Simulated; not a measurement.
# ZnF2 (model structure) sheet: optical absorption, part 2 of 2

A sheet has no bulk dielectric constant, so the results for ZnF2 (model structure) are given per area. The structure is a model built here, which may or may not match a known phase.

DFT, PBE, plane-wave PAW, default files, scalar-relativistic, independent-particle optical response without local fields.

So far: Starting point; Relaxation.

### Step 3. Ground state and bands

The self-consistent density comes first; it also tells whether there is a gap, which decides the occupations and the need for a Drude term.

This step: DFT, PBE, plane-wave PAW, default files, scalar-relativistic, ground state.

The cell differs from the one that the last finished run ended in (c 27.809 → 16.840 Å).

Contents of input.yaml:

```yaml
crystal:
  lattice:
    - [3.4058883835, 0.0, 0.0]
    - [0.0, 3.4058883835, 0.0]
    - [0.0, 0.0, 16.84]
  atoms:
    - { symbol: Zn, position: [0.0, 0.0, 0.5] }
    - { symbol: F, position: [0.5, 0.0, 0.5544917512] }
    - { symbol: F, position: [0.0, 0.5, 0.4455082488] }
kpoints:
  mp_grid: { grid: [7, 7, 1] }
  band_path:
    path: [[0.5, 0.5, 0.0], [0.0, 0.0, 0.0], [0.0, 0.5, 0.0], [0.5, 0.5, 0.0]]
    npoints: 20
scf:
  occupations: { method: fermi_dirac, width: 0.05 }
  n_extra_bands: 7
hamiltonian:
  xc: pbe
  pseudopotentials: { kind: paw }
output:
  forces: true
  stress: true
  populations: true
  write_bands: true
  write_density: true
  write_potential: true
  elf: true
  volumetric_format: npy
```

Launch:

```
dft run input.yaml --threads 4 --pin off --max-ram 8192MiB --backend cpu --events-out ev --progress --plain --runs-dir out
```

Numbers of over 12 decimals in the logs are rounded to 6 here.

The program printed:

```text
[...]
Crystal: 3 atoms, lattice volume = 195.345 Å³
Basis set: ecut = 420 eV, 3829 PW (Γ), exchange–correlation on 48×48×240 points (8 copies of the dense FFT grid, shifted against one another)
Bands: 20, of which v1, the nominal top of the filled ones, is band 13 counted from 1 (12 counted from 0)
Symmetry: 8 space group operations
[...]
k-points: 10 of 49
[...]
SCF iter   1: F=—  HF=-4936.711499 eV  |F-HF|=—  |Δ(HF+E_count)|=         —  Δρ=1.09e-3  dr2=5.19e-3  ethr=1.77e-3  ⟨swp⟩=6.0  Hψ=1066  notcnv=0  defer=1
[...]
SCF iter   6: F=-4936.710755 eV  HF=-4936.710755 eV  |F-HF|=1.45e-8  |Δ(HF+E_count)|=   2.08e-6  Δρ=3.34e-6  dr2=1.39e-8  ethr=3.85e-10  ⟨swp⟩=15.2  Hψ=1620  notcnv=0
SCF 1 converged in 6 iterations: F = -4936.710755 eV  dr2 = 1.39e-8
[...]
NSCF: frozen V_eff on 61 k-points
WARN: The input density's exchange-correlation potential varies sharply where the density is thin. Do not read a vacuum level from v_tot or v_xc, or from such a field of the output density. On a cell that repeats whose density bears no net charge and no dipole along the vacuum's axis use v_es (v_loc + v_h of the components); under efield.dipole_correction with no amplitude use v_es + v_field, which holds any external [...]
SCF converged after 6 iterations
Free energy (F): -4936.710755 eV
[...]
Internal energy: -4936.710755 eV  (E = F + TS)
E sigma→0 (E₀):  -4936.710755 eV
Fermi energy:    -4.286901 eV
[...]
--- Forces (eV/Å), atoms counted from 1 ---
  atom   1  Zn     0.00000000     0.00000000     0.00000000
  atom   2  F     -0.00000000     0.00000000    -0.00057869
  atom   3  F      0.00000000     0.00000000     0.00057869
  max |Σ_I F_I| component: 6.06e-28 eV/Å
--- Stress (GPa, compression-positive) ---
        0.008062       0.000000      -0.000000
        0.000000       0.008062       0.000000
       -0.000000       0.000000      -0.001319
  P = ⅓ Tr σ = 0.0049 GPa (0.049 kbar)
--- Band table (eV; the first three rows and the last of 10) ---
  k-point 0: bands = [... 9 lower, -7.9991, -6.7717, -6.7717, -6.6833, -2.1213, 0.8990, 2.0283, 2.8164, ... 3 higher]
  k-point 1: bands = [... 9 lower, -7.9914, -7.0074, -6.8002, -6.6026, -1.7221, 1.1828, 2.2828, 3.0954, ... 3 higher]
  k-point 2: bands = [... 9 lower, -7.6772, -7.2797, -6.8907, -6.6150, -0.7431, 1.9586, 3.0284, 3.8681, ... 3 higher]
  k-point 9: bands = [... 9 lower, -8.1586, -7.5525, -7.3323, -7.3151, 2.4667, 3.7588, 4.1627, 5.4695, ... 3 higher]
--- Löwdin populations: 3 sites ---
  site symbol       q [e]
     0     Zn     10.4243
     1      F      7.7163
     2      F      7.7163
  spilling = 0.005508 (of n_electrons = 26.000000)
```

The job ended after 2.5 s (4 threads of AMD EPYC 7B13 (Zen 3), shared host; peak memory 0.53 GiB).

The column dr2 measures how far the density is from self-consistency, as an energy; F and HF (Harris–Foulkes) agree once it is small.

Numbers from this step:

```
free energy                  : -4936.7108 eV
Fermi energy                 : -4.287 eV
gap by band count            : 4.455 eV
electrons                    : 26
symmetry operations          : 8
gap on the k-mesh            : 4.455 eV
gap on the path              : 4.454 eV
least direct gap on the path : 4.562 eV
```

There is a gap, 4.45 eV on the path, so no carriers' term is needed.

The electronic bands at the labelled points (eV, zero at the Fermi level; v1 is the highest filled band, c1 the lowest empty one):

| point | v4 | v3 | v2 | v1 | c1 | c2 | c3 | c4 |
| --- | --- | --- | --- | --- | --- | --- | --- | --- |
| M | -3.91 | -3.30 | -3.18 | -3.05 | 7.46 | 7.91 | 7.91 | 10.15 |
| halfway | -3.72 | -3.00 | -2.90 | -2.43 | 4.24 | 6.86 | 7.85 | 8.72 |
| Γ | -3.71 | -2.48 | -2.48 | -2.40 | 2.17 | 5.19 | 6.32 | 7.10 |
| halfway | -3.47 | -2.93 | -2.58 | -2.32 | 3.27 | 6.01 | 7.09 | 7.92 |
| X | -3.18 | -3.01 | -2.81 | -2.37 | 4.89 | 7.26 | 7.62 | 8.96 |
| halfway | -3.73 | -3.18 | -2.98 | -2.63 | 5.81 | 7.58 | 8.40 | 9.81 |
| M | -3.91 | -3.30 | -3.18 | -3.05 | 7.46 | 7.91 | 7.91 | 10.15 |

Electrostatic potential energy in the ca plane at fractional y = 0.000, with atoms of Zn and F within 0.2 Å of it. With pseudopotentials it is smooth inside the atoms' cores, unlike the true potential.

Ten even steps from '0' (-38 eV) to '9' (2 eV), each cell a mean:
```
99999999999999999997200058999999999999999999
99999999999999999998632478999999999999999999
99999999999999999999887524999999999999999999
99999999999999999999997100699999999999999999
99999999999999999999988201799999999999999999
99999999999999999998866657999999999999999999
99999999999999999998410268999999999999999999
99999999999999999997200048999999999999999999
```
Atoms in or near the plane, at fractional coordinates: Zn at (0.50, 0.00), F at (0.55, 0.50).

Valence density in the ca plane at fractional y = 0.000, with atoms of Zn and F within 0.2 Å of it. It is the smooth field of the valence electrons, not physical close to the nuclei.

Values in units of 1e0 e/Å³, 5 rows by 16 columns, each cell a mean:
```
0.0 0.0 0.0 0.0 0.0 0.0 0.0 2.6 4.7 0.1 0.0 0.0 0.0 0.0 0.0 0.0
0.0 0.0 0.0 0.0 0.0 0.0 0.0 0.1 1.6 1.2 0.0 0.0 0.0 0.0 0.0 0.0
0.0 0.0 0.0 0.0 0.0 0.0 0.0 0.1 4.5 3.7 0.0 0.0 0.0 0.0 0.0 0.0
0.0 0.0 0.0 0.0 0.0 0.0 0.0 0.3 1.0 0.5 0.0 0.0 0.0 0.0 0.0 0.0
0.0 0.0 0.0 0.0 0.0 0.0 0.0 4.8 9.0 0.1 0.0 0.0 0.0 0.0 0.0 0.0
```
Atoms in or near the plane, at fractional coordinates: Zn at (0.50, 0.00), F at (0.55, 0.50).

### Step 4. Spectrum

The spectrum is a sum over vertical transitions between filled and empty bands at the fixed density, so many empty bands are needed.

This step: DFT, PBE, plane-wave PAW, default files, scalar-relativistic, independent-particle optical response without local fields.

input.yaml, the sections that differ from step 3:

```yaml
kpoints:
  mp_grid: { grid: [7, 7, 1] }
scf:
  occupations: { method: fixed }
output:
  optics:
    e_range: [0, 15]
    de: 0.05
    sigma: 0.1
    nscf_kmesh: { grid: [18, 18, 1] }
    bands: { spectra_wanted_up_to: 15 }
# crystal, hamiltonian: as in step 3
```

The program printed:

```text
[...]
Crystal: 3 atoms, lattice volume = 195.345 Å³
Basis set: ecut = 420 eV, 3829 PW (Γ)
Bands: 17, of which v1, the nominal top of the filled ones, is band 13 counted from 1 (12 counted from 0)
Symmetry: 8 space group operations
[...]
k-points: 10 of 49
[...]
SCF iter   1: F=—  HF=-4936.711522 eV  |F-HF|=—  |Δ(HF+E_count)|=         —  Δρ=1.08e-3  dr2=5.18e-3  ethr=1.77e-3  ⟨swp⟩=5.0  Hψ=805  notcnv=0  defer=12
[...]
SCF iter   9: F=-4936.710861 eV  HF=-4936.710861 eV  |F-HF|=9.09e-12  |Δ(HF+E_count)|=  5.91e-10  Δρ=5.22e-8  dr2=3.66e-12  ethr=1.00e-12  ⟨swp⟩=8.5  Hψ=702  notcnv=0
SCF 1 converged in 9 iterations: F = -4936.710861 eV  dr2 = 3.66e-12
[...]
output.optics: what the bands over the 38 summed would add to eps1, eps2 and the energy-loss function is held between a lower and an upper bound (9 Lanczos steps). eps1, eps2 and their loss function (loss_summed_bands) are given on every row as the summed bands alone make them. Along an axis, on a row where the two bounds hold the loss function to about 1 % of the greater of itself and 0.5 % of |1/eps|, its cell (loss_completed) is given, with the completed eps1 and eps2 that it is formed of (a cell that is left empty reads nan in the table and null in the record). The two bounds hold it so along every axis on all 301 rows up to 15.000 eV. [rest of the remark cut]
SCF converged after 9 iterations
Free energy (F): -4936.710861 eV
[...]
Internal energy: -4936.710861 eV  (E = F + TS)
E sigma→0 (E₀):  -4936.710861 eV
Fermi energy:    -6.576139 eV
[...]
--- Band table (eV; the first three rows and the last of 10) ---
  k-point 0: bands = [... 9 lower, -7.9989, -6.7715, -6.7715, -6.6831, -2.1210, 0.9012, 2.0257, 2.8176]
  k-point 1: bands = [... 9 lower, -7.9913, -7.0073, -6.8000, -6.6024, -1.7218, 1.1851, 2.2805, 3.0964]
  k-point 2: bands = [... 9 lower, -7.6771, -7.2795, -6.8905, -6.6148, -0.7428, 1.9609, 3.0273, 3.8676]
  k-point 9: bands = [... 9 lower, -8.1585, -7.5524, -7.3321, -7.3149, 2.4669, 3.7587, 4.1628, 5.4716]
```

It took 18 s on 4 threads; peak memory 0.96 GiB.

This step gave:

```
static polarisability along x                         : 0.4280 Å
onset (0.5 % absorbance, or the direct gap if higher) : 4.605 eV
strongest absorbance peak                             : 11.03 eV
peak absorbance                                       : 4.645 %
least direct gap on the mesh                          : 4.562 eV
bands summed                                          : 38
spectra valid up to                                   : 19.08 eV
program's estimate of the k-sum error in Im epsilon   : 0.06 %
electrons in the f-sum                                : 5.547
```

The absorbance of the free sheet, E ∥ x or y has structure finer than the step of the table below, so its rows give means over 0.5 eV, whole bins alone (the curve runs from 0 to 15 eV). Peaks (eV: height): 7.90: 1.85, 11.05: 4.63, 14.40: 4.31.

Table of absorbance of the free sheet, E ∥ x or y by photon energy; means over each step:

| photon energy (eV) | absorbance of the free sheet, E ∥ x or y (%) |
| --- | --- |
| 4.0 | 0 |
| 4.5 | 0.331 |
| 5.0 | 1.24 |
| 5.5 | 1.07 |
| 6.0 | 0.955 |
| 6.5 | 0.904 |
| 7.0 | 0.919 |
| 7.5 | 1.14 |
| 8.0 | 1.57 |
| 8.5 | 1.23 |
| 9.0 | 2.51 |
| 9.5 | 3.07 |
| 10.0 | 2.90 |
| 10.5 | 3.05 |
| 11.0 | 4.04 |
| 11.5 | 3.79 |
| 12.0 | 3.23 |
| 12.5 | 2.99 |
| 13.0 | 2.94 |
| 13.5 | 3.09 |
| 14.0 | 3.32 |
| 14.5 | 3.89 |

Table of Im polarisability per area, E ∥ x or y by photon energy; read off at these points:

| photon energy (eV) | Im polarisability per area, E ∥ x or y (Å) |
| --- | --- |
| 4.250 | 0 |
| 4.500 | 0.0265 |
| 4.750 | 0.423 |
| 4.800 | 0.435 |
| 5.000 | 0.395 |
| 5.250 | 0.348 |
| 5.500 | 0.309 |
| 5.750 | 0.276 |
| 6.000 | 0.251 |
| 6.250 | 0.234 |
| 6.500 | 0.220 |
| 6.750 | 0.211 |
| 7.000 | 0.207 |
| 7.250 | 0.211 |
| 7.500 | 0.223 |
| 7.750 | 0.314 |
| 7.900 | 0.374 |
| 8.000 | 0.332 |
| 8.250 | 0.243 |
| 8.500 | 0.219 |
| 8.750 | 0.284 |
| 9.000 | 0.432 |
| 9.250 | 0.572 |
| 9.500 | 0.510 |
| 9.750 | 0.500 |
| 10.000 | 0.460 |
| 10.250 | 0.464 |
| 10.500 | 0.453 |
| 10.750 | 0.496 |
| 11.000 | 0.686 |
| 11.050 | 0.691 |
| 11.250 | 0.538 |
| 11.500 | 0.544 |
| 11.750 | 0.548 |
| 12.000 | 0.423 |
| 12.250 | 0.374 |
| 12.500 | 0.390 |
| 12.750 | 0.393 |
| 13.000 | 0.370 |
| 13.250 | 0.334 |
| 13.500 | 0.389 |
| 13.750 | 0.368 |
| 14.000 | 0.383 |
| 14.250 | 0.402 |
| 14.400 | 0.491 |
| 14.500 | 0.445 |
| 14.750 | 0.419 |
| 15.000 | 0.506 |

The Re polarisability per area, E ∥ x or y by photon energy:

photon energy (eV), Re polarisability per area, E ∥ x or y (Å) and a bar:
```
      0.0      0.428 ###############
      0.5      0.429 ###############
      1.0      0.433 ################
      1.5      0.440 ################
      2.0      0.450 ################
      2.5      0.464 #################
      3.0      0.486 ##################
      3.5      0.519 ###################
      4.0      0.579 #####################
      4.5      0.800 ##############################
      5.0      0.541 ####################
      5.5      0.427 ###############
      6.0      0.404 ##############
      6.5      0.413 ###############
      7.0      0.442 ################
      7.5      0.506 ##################
      8.0      0.389 ##############
      8.5      0.485 ##################
      9.0      0.638 ########################
      9.5      0.378 #############
     10.0      0.335 ############
     10.5      0.332 ############
     11.0      0.310 ###########
     11.5      0.170 #####
     12.0      0.039 
     12.5      0.135 ####
     13.0      0.109 ###
     13.5      0.136 ####
     14.0      0.153 ####
     14.5      0.098 ##
     15.0      0.212 #######
```

### Step 5. Static response with local fields

Perturbation theory gives the static response with local fields and the functional's kernel, and it needs no empty bands.

This step: DFT, PBE, plane-wave PAW, default files, scalar-relativistic, static field response by perturbation theory with local fields.

input.yaml, the sections that differ from step 4:

```yaml
crystal:
  lattice:
    - [3.4058883835, 0.0, 0.0]
    - [0.0, 3.4058883835, 0.0]
    - [0.0, 0.0, 16.84]
  atoms:
    - { symbol: Zn, position: [0.0, 0.0, 0.5] }
    - { symbol: F, position: [0.5, 0.0, 0.5544917512] }
    - { symbol: F, position: [0.0, 0.5, 0.4455082488] }
  periodic: [true, true, false]
dielectric: {}
# kpoints, scf, hamiltonian: as in step 4
# output: removed
```

The program printed:

```text
[...]
Warning: crystal.symmetry: narrowed to the stabiliser of the run's FFT grids — unitary ops 8 → 4. A dielectric: run reduces its k-points by its symmetry operations and, unless it solves one direction alone, fills in the field directions that it does not solve by them, which is exact only for operations that map its FFT grids onto themselves: under any other, a row that it fills in would bear another direction's share of the grids' error, or an atom's Born charges a like atom's. Excluded: 4 operations. The run can therefore solve more perturbations, solve them on more k-points, or both, and cost more. [rest of the remark cut]
[...]
Crystal: 3 atoms, lattice volume = 318.661 Å³
Basis set: ecut = 420 eV, 6231 PW (Γ), exchange–correlation on 48×48×384 points (8 copies of the dense FFT grid, shifted against one another)
Bands: 17, of which v1, the nominal top of the filled ones, is band 13 counted from 1 (12 counted from 0)
Symmetry: 8 space group operations
k-points: 25 of 49 (irreducible under 1 space group operation, time reversal used)
[...]
SCF iter   1: F=—  HF=-4936.711757 eV  |F-HF|=—  |Δ(HF+E_count)|=         —  Δρ=8.67e-4  dr2=5.33e-3  ethr=1.77e-3  ⟨swp⟩=6.4  Hψ=2236  notcnv=0  defer=43
[...]
SCF iter   8: F=-4936.710706 eV  HF=-4936.710706 eV  |F-HF|=4.64e-11  |Δ(HF+E_count)|=   3.83e-9  Δρ=1.99e-7  dr2=6.30e-11  ethr=1.00e-12  ⟨swp⟩=12.6  Hψ=2652  notcnv=0
SCF 1 converged in 8 iterations: F = -4936.710706 eV  dr2 = 6.30e-11
[...]
DFPT response loops at Γ: preconditioner auto → none (the input reference at scf.mixing.eps_inf says where Resta's filter doesn't serve); β = 0.50; Broyden in place of MSR1
SCF converged after 8 iterations
Free energy (F): -4936.710706 eV
[...]
Internal energy: -4936.710706 eV  (E = F + TS)
E sigma→0 (E₀):  -4936.710706 eV
Fermi energy:    -8.731466 eV
[...]
--- Band table (eV; the first three rows and the last of 25) ---
  k-point 0: bands = [... 9 lower, -10.1543, -8.9268, -8.9268, -8.8385, -4.2765, -1.2578 (-1.2578°), -0.0338, 0.2302]
  k-point 1: bands = [... 9 lower, -10.1466, -9.1626, -8.9553, -8.7576, -3.8773, -0.9741 (-0.9741°), 0.2184, 0.5006]
  k-point 2: bands = [... 9 lower, -9.8324, -9.4349, -9.0459, -8.7701, -2.8983, -0.1982 (-0.1982°), 0.9516, 1.2951]
  k-point 24: bands = [... 9 lower, -9.8013, -9.5909, -9.3018, -8.8745, -1.4650, 1.1510 (1.1510°), 1.2190, 2.5450]
  ° read free of the cell's end (the report's vacuum.weakly_bound_levels)
--- Dielectric response (ions clamped): 3 representative field directions + reference, on 25 of 49 k-points (Σ response iterations 21) ---
  ε∞ (high-frequency dielectric tensor):
        1.187513     0.000000     0.000000
        0.000000     1.187513     0.000000
        0.000000     0.000000     1.073689
  α∞ (the layer's polarisability for a field applied outside it; Å, Gaussian; ε∞ is over the cell's 27.471 Å):
        0.409910     0.000000     0.000000
        0.000000     0.409910     0.000000
        0.000000     0.000000     0.161086
  Born effective charges Z* (e; rows j = field, columns β = displacement):
    site 0:
         2.26608    0.00000   -0.00000
         0.00000    2.26608    0.00000
        -0.00000    0.00000    0.77996
    site 1:
        -1.57790    0.00000    0.00000
         0.00000   -0.68817    0.00000
        -0.00000    0.00000   -0.38998
    site 2:
        -0.68817    0.00000    0.00000
         0.00000   -1.57790    0.00000
         0.00000    0.00000   -0.38998
  Z* charge neutrality: 1.684e-5 e pre-enforcement
  k-mesh period / interband length: 23.8 Å / 0.98 Å = 24.45 at k = (0.0000, 0.0000, 0.0000), direct gap 4.562 eV — 14 or more, which is no proof of convergence; an axis of the mesh has one division: compare the results on two meshes, or along an axis of vacuum in a longer cell
```

Wall time 14 s (4 threads); peak memory 0.94 GiB; 52 s of CPU time.

This step gave:

* static polarisability along x: 0.4099 Å

Polarisability per area with local fields (Å):

```
0.4099 0.0000 0.0000
0.0000 0.4099 0.0000
0.0000 0.0000 0.1611
```

Diagonal elements. Born, by row:

| atom | Z*xx (e) | Z*yy (e) | Z*zz (e) |
| --- | --- | --- | --- |
| Zn1 | 2.266 | 2.266 | 0.78 |
| F2 | -1.578 | -0.688 | -0.39 |
| F3 | -0.688 | -1.578 | -0.39 |

The principal values of the polarisability per area with local fields are 0.1611, 0.4099 and 0.4099 Å.

### Step 6. Outcome

```yaml
gap_on_the_path: 4.45 eV
least_direct_gap_on_the_path: 4.56 eV
static_polarisability_along_x: 0.428 Å
onset_0p5_absorbance_or_the_direct_gap_if_higher: 4.60 eV
strongest_absorbance_peak: 11.0 eV
peak_absorbance: 4.65 %
static_polarisability_along_x_static_response_with_local_fields: 0.410 Å
```

In words: At this level (PBE, independent particles) the ZnF2 sheet has a static in-plane polarisability of 0.43 Å (0.41 Å with local fields) and absorbs 0.0 % of green light at normal incidence. The gap is indirect (4.45 eV), so absorption without phonons can begin only at the direct gap of 4.56 eV. In the base run the highest peak of the absorbance is 4.6 % of normally incident light, at 11.03 eV (E ∥ x, up to 15 eV). With local fields and the functional's kernel the static response is 0.410 against 0.428 for independent particles (-4 %). In the base spectrum excitons and phonon-assisted transitions are missing, and so are local fields; PBE gaps are as a rule too small, which pulls the onset down and the polarisability up. In the base run ε includes the program's bounded estimate of what the bands above those summed add. In the base run the cell is 16.8 Å high, and the in-plane polarisability is (ε − 1) times that height over 4π; a run in another cell uses its own height.

[Logs are printed without paths, hosts, clocks, repeated set-up lines and the standing remarks that a program may print on its own settings, such as how far it seeks lower states.]

[Hosts, paths, dates, database ids (printed as entryN), source tags and the programs' standing remarks are cut or masked in the printed files.]
